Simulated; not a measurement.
# NaCl (Fm-3m): from the cell to its phonons

Task: relax NaCl (Fm-3m), then find its harmonic phonons.

Method: DFT PBEsol, scalar-relativistic, plane waves, PAW.

Report form: the programs' logs are mostly left out.

The database entry behind the starting cell differs from later determinations by our own check (an axis about 0.4 % short against later determinations), so it need not match the best structure at ambient conditions.

**1. Set-up**

Symmetry: Fm-3m, No. 225, cubic system. The conventional cell has a = 5.620 Å, b = 5.620 Å, c = 5.620 Å, α = 90.00°, β = 90.00°, γ = 90.00°. Na has 6 Cl at 2.81 Å nearest. Nearest to Cl lie 6 Na at 2.81 Å. Farther neighbours and most contacts between anions are not listed.

**2. Bringing the structure to rest**

The cell and atoms are relaxed, since residual forces and stress would shift the frequencies.

File input.yaml:

```yaml
crystal:
  lattice:
    - [0.0, 2.81, 2.81]
    - [2.81, 0.0, 2.81]
    - [2.81, 2.81, 0.0]
  atoms:
    - { symbol: Na, position: [0.0, 0.0, 0.0] }
    - { symbol: Cl, position: [0.5, 0.5, 0.5] }
kpoints:
  mp_grid: { grid: [6, 6, 6] }
hamiltonian:
  xc: pbesol
scf:
  occupations: { method: gaussian, width: 0.02 }
output:
  forces: true
  stress: true
  eigenvalues: true
  write_density: true
  write_potential: true
  elf: true
  volumetric_format: npy
relax:
  adjacent_minimum: "off"
  f_tol: 0.005
  max_steps: 80
  cell: { stress_tol: 0.05 }
```

The run is started by

```
$ dft run input.yaml --threads 4 --pin off --max-ram 15360MiB --backend cpu --events-out ev --progress --plain --runs-dir out
```

The job ended after 1.1 s (4 threads of Arm Neoverse V2, shared host; peak memory 0.28 GiB).

Relaxation path:

```csv
step,energy less that of the first step (eV),largest force component (eV/Å),pressure (GPa),volume (Å³)
1,0.0000,0.0000,-0.24,44.38
2,-0.0003,0.0000,-0.08,44.10
3,-0.0003,0.0000,0.00,43.95
4*,-0.0003,0.0000,0.00,43.95
```

Relaxation steps marked * repeat the geometry before them on a plane-wave basis chosen anew for their cell, so energy and pressure can jump there.

Forces are held to the 48 operations that the run works with; a distortion that breaks them can't arise in this run.

| conventional cell, symmetrised | before | after | change |
| --- | --- | --- | --- |
| a (Å) | 5.620 | 5.602 | -0.3 % |
| b (Å) | 5.620 | 5.602 | -0.3 % |
| c (Å) | 5.620 | 5.602 | -0.3 % |
| volume (Å³/atom) | 22.19 | 21.97 | -1.0 % |

Final coordinates:

```
Na Cl
1.0
     0.00000    2.80098    2.80098
     2.80098    0.00000    2.80098
     2.80098    2.80098    0.00000
Na Cl
1 1
Direct
  0.00000 0.00000 0.00000
  0.50000 0.50000 0.50000
```

This step gave:

| Item | Value |
| --- | --- |
| pressure | 0.002006 GPa |
| gap on the k-mesh | 5.011 eV |
| volume per atom | 21.97 Å³ |
| direct gap on mesh | 5.011 eV |

Electrostatic potential energy in the ac plane of the conventional cell at fractional y = 0.000, with atoms of Na and Cl within 0.2 Å of it. With pseudopotentials it is smooth inside the atoms' cores, unlike the true potential.

Ten even steps from '_' (-57 eV) to '@' (7 eV), each cell a mean:
```
__--%%@@@@%%==....::##@@@@@@**..
++##@@@@@@@@##====**%%@@@@@@%%**
@@@@@@@@@@@@@@%%%%@@@@@@@@@@@@@@
@@@@@@@@@@@@@@@@@@@@@@@@@@@@@@@@
@@@@@@@@@@@@@@@@@@@@@@@@@@@@@@@@
**%%@@@@@@@@@@%%%%%%@@@@@@@@%%##
::==%%@@@@@@##--::**%%@@@@@@**::
__::**@@@@@@++____::%%@@@@%%==..
..::##@@@@@@**..__--%%@@@@%%==..
==**%%@@@@@@%%**++##@@@@@@@@##==
%%@@@@@@@@@@@@@@@@@@@@@@@@@@@@%%
@@@@@@@@@@@@@@@@@@@@@@@@@@@@@@@@
@@@@@@@@@@@@@@@@@@@@@@@@@@@@@@@@
%%%%@@@@@@@@%%##**%%@@@@@@@@@@%%
::**%%@@@@@@**::::==%%@@@@@@##--
__::%%@@@@%%==..__::**@@@@@@++__
```
Columns run along a (5.6 Å; values clipped at the 3rd and 97th percentile), rows up along c (5.6 Å), edges of the conventional cell, whose origin can differ from the input's. Atoms in or near the plane, at fractional coordinates: Na at (0.00, 0.00), Na at (0.50, 0.50), Cl at (0.50, 0.00), Cl at (0.00, 0.50).

Valence density in the ac plane of the conventional cell at fractional y = 0.000, with atoms of Na and Cl within 0.2 Å of it. It is the smooth field of the valence electrons, not physical close to the nuclei.

Values in e/Å³, 16 rows by 16 columns, each cell a mean:
```
13  5  0  0  0  1  1  1  1  2  1  0  0  0  2 10
 2  1  0  0  0  0  1  1  2  1  1  0  0  0  0  2
 0  0  0  0  0  0  0  1  1  0  0  0  0  0  0  0
 0  0  0  0  0  0  0  0  0  0  0  0  0  0  0  0
 0  0  0  0  0  0  0  0  0  0  0  0  0  0  0  0
 1  1  0  0  0  0  0  0  1  0  0  0  0  0  1  1
 2  2  1  0  0  0  1  5  7  2  0  0  0  0  1  2
 0  2  1  0  0  0  2 13 17  7  1  0  0  1  2  1
 1  2  1  0  0  0  2 10 13  5  0  0  0  1  1  1
 2  1  1  0  0  0  0  2  2  1  0  0  0  0  1  1
 1  0  0  0  0  0  0  0  0  0  0  0  0  0  0  1
 0  0  0  0  0  0  0  0  0  0  0  0  0  0  0  0
 0  0  0  0  0  0  0  0  0  0  0  0  0  0  0  0
 1  0  0  0  0  0  1  1  1  1  0  0  0  0  0  0
 7  2  0  0  0  0  1  2  2  2  1  0  0  0  1  5
17  7  1  0  0  1  2  1  0  2  1  0  0  0  2 13
```
Columns run along a (5.6 Å), rows up along c (5.6 Å), edges of the conventional cell, whose origin can differ from the input's. Atoms in or near the plane, at fractional coordinates: Na at (0.00, 0.00), Na at (0.50, 0.50), Cl at (0.50, 0.00), Cl at (0.00, 0.50).

ELF in the ac plane of the conventional cell at fractional y = 0.000, with atoms of Na and Cl within 0.2 Å of it. It is the smooth field of the valence electrons, not physical close to the nuclei.

Ten even steps from '0' (0.02) to '9' (0.86), each cell a mean:
```
4620699769982055
5400589999972025
1000268999840000
2210025665310022
8862000000001478
9996100232003899
8998204665205999
4898215436306996
6998205546206997
9997202554005899
9984000010002689
6531002222100256
0000147888620000
3200389999961002
6520599989982046
3630699648982154
```
Columns run along a (5.6 Å), rows up along c (5.6 Å), edges of the conventional cell, whose origin can differ from the input's. Atoms in or near the plane, at fractional coordinates: Na at (0.00, 0.00), Na at (0.50, 0.50), Cl at (0.50, 0.00), Cl at (0.00, 0.50).

In this step the volume went from 22.19 to 21.97 Å³/atom.

**3. Relaxing to small forces for the phonons**

Phonons need a cell at rest on their own settings, so the relaxation is repeated with tight tolerances on forces and stress on the k mesh and occupations of the first response run.

File input.yaml:

```yaml
crystal:
  lattice:
    - [0.0, 2.8009764335, 2.8009764335]
    - [2.8009764335, 0.0, 2.8009764335]
    - [2.8009764335, 2.8009764335, 0.0]
  atoms:
    - { symbol: Na, position: [0.0, 0.0, 0.0] }
    - { symbol: Cl, position: [0.5, 0.5, 0.5] }
kpoints:
  mp_grid: { grid: [6, 6, 6] }
hamiltonian:
  xc: pbesol
scf:
  occupations: { method: fixed }
output:
  forces: true
  stress: true
  eigenvalues: true
relax:
  adjacent_minimum: "off"
  f_tol: 0.001
  max_steps: 60
  cell: { stress_tol: 0.01 }
```

Run time: 0.61 s. Hardware: 4 threads; peak memory 0.27 GiB.

Little changed from the start: no atom moved by 0.005 Å and no cell edge by 0.1 %.

This step gave:

```
pressure : 0.002009 GPa
```

The forces vanish by symmetry and the pressure is 0.002 GPa, within the tolerances set. The cell now holds 21.97 Å³/atom.

**4. Linear response at the zone centre**

The zone centre is the only wavevector solved here; it holds the modes that light can see, as far as symmetry allows. The response to a homogeneous field gives the Born charges and the dielectric tensor.

input.yaml, the sections that differ from step 3:

```yaml
output:
  eigenvalues: true
phonons:
  method: dfpt
  dielectric: true
  rigid_motions: translations
# crystal, kpoints, hamiltonian, scf: as in step 3
# relax: removed
```

It took 5 s on 4 threads; peak memory 0.35 GiB.

This step gave:

* sum-rule residual before enforcement: 5.16e-5 eV/Å²
* miss of the charge sum rule: 6.16e-5 e
* estimated error of the dielectric tensor: 0.004801
* estimated error of the Born charges: 0.009373 e
* point group: m-3m
* highest optical mode at the zone centre (no LO-TO term): 166.4 cm⁻¹
* lowest optical zone-centre mode: 166.4 cm⁻¹
* mean high-frequency dielectric constant: 2.566
* largest Born charge (third of the trace): 1.092 e
* mean static dielectric constant: 6.023
* top of the zone-centre spectrum with the field: 254.9 cm⁻¹

Without the LO-TO term. Patterns of degenerate modes are one choice out of their space. The modes at Γ (shares of kinetic energy by element, %):

```csv
mode,frequency (cm⁻¹),symmetry,Na %,Cl %
1,0.0,acoustic,39,61
2,0.0,acoustic,39,61
3,0.0,acoustic,39,61
4,166.4,T1u,61,39
5,166.4,T1u,61,39
6,166.4,T1u,61,39
```

Displacements in mode 6 (166.4 cm⁻¹), the largest set to 1:
```
Na1  0.00  1.00  0.00
Cl2  0.00 -0.65  0.00
```

Optical modes at the zone centre, without and with the macroscopic field of the longitudinal modes; each column is sorted by frequency, so a row need not hold one and the same mode. Modes with and without the field, by row:

```
rank among optical modes  no field (cm⁻¹)  q along (1, 0, 0) (cm⁻¹)
                       1            166.4                     166.4
                       2            166.4                     166.4
                       3            166.4                     254.9
```

Born charge (rows field, columns displacement) (e), principal values of the symmetric part by kind of site:

| atom | atoms with these values | low | middle | high | mean |
| --- | --- | --- | --- | --- | --- |
| Na1 | 1 | 1.09 | 1.09 | 1.09 | 1.09 |
| Cl2 | 1 | -1.09 | -1.09 | -1.09 | -1.09 |

In full for Na1:

```
1.09 0.00 0.00
0.00 1.09 0.00
0.00 0.00 1.09
```

High-frequency dielectric tensor:

```
2.57 0.00 0.00
0.00 2.57 0.00
0.00 0.00 2.57
```

Static dielectric tensor (ions relaxed, fixed cell):

```
6.02 0.00 0.00
0.00 6.02 0.00
0.00 0.00 6.02
```

Transverse modes. Lines of the infrared spectrum (strongest = 100):

```
position (cm⁻¹)  label  relative intensity
            166    T1u                 100
```

Before it was imposed, the acoustic sum rule was missed by 5.2e-5 eV/Å² and the charge sum rule by 6.2e-5 e. Small misses are needed for a sound result but don't prove that mesh and cutoff are converged. The lowest optical mode is real, 166 cm⁻¹.

**5. Outcome**

```yaml
space_group_after_relaxation_within_0p01_a: Fm-3m
volume_per_atom: 22.0 Å³
gap_on_the_k_mesh: 5.01 eV
highest_optical_mode_at_the_zone_centre_no_lo_to_term: 166 cm⁻¹
top_of_the_zone_centre_spectrum_with_the_field: 255 cm⁻¹
lowest_optical_zone_centre_mode: 166 cm⁻¹
mean_high_frequency_dielectric_constant: 2.57
mean_static_dielectric_constant: 6.02
largest_born_charge_third_of_the_trace: 1.09 e
imaginary_modes_at_gamma_the_only_wavevector_solved: none
```

**Reading.** The structure is stable against zone-centre distortions, since no mode there is imaginary; other wavevectors were not solved, so zone-boundary instabilities are untested. Without the field, the optical modes at Γ form one degenerate level at 166 cm⁻¹. No dispersion was computed. With the macroscopic field of the longitudinal modes the top of the zone-centre spectrum lies at 255 cm⁻¹, against 166 cm⁻¹ without it. Lattice motion raises the mean dielectric constant from 2.566 to 6.023. The strongest infrared line is at 166 cm⁻¹. These are harmonic frequencies at zero temperature: anharmonic shifts, linewidths and thermal expansion are left out.

[Logs are printed without paths, hosts, clocks, repeated set-up lines and the standing remarks that a program may print on its own settings, such as how far it seeks lower states.]

[Hosts, paths, dates, database ids (printed as entryN), source tags and the programs' standing remarks are cut or masked in the printed files.]
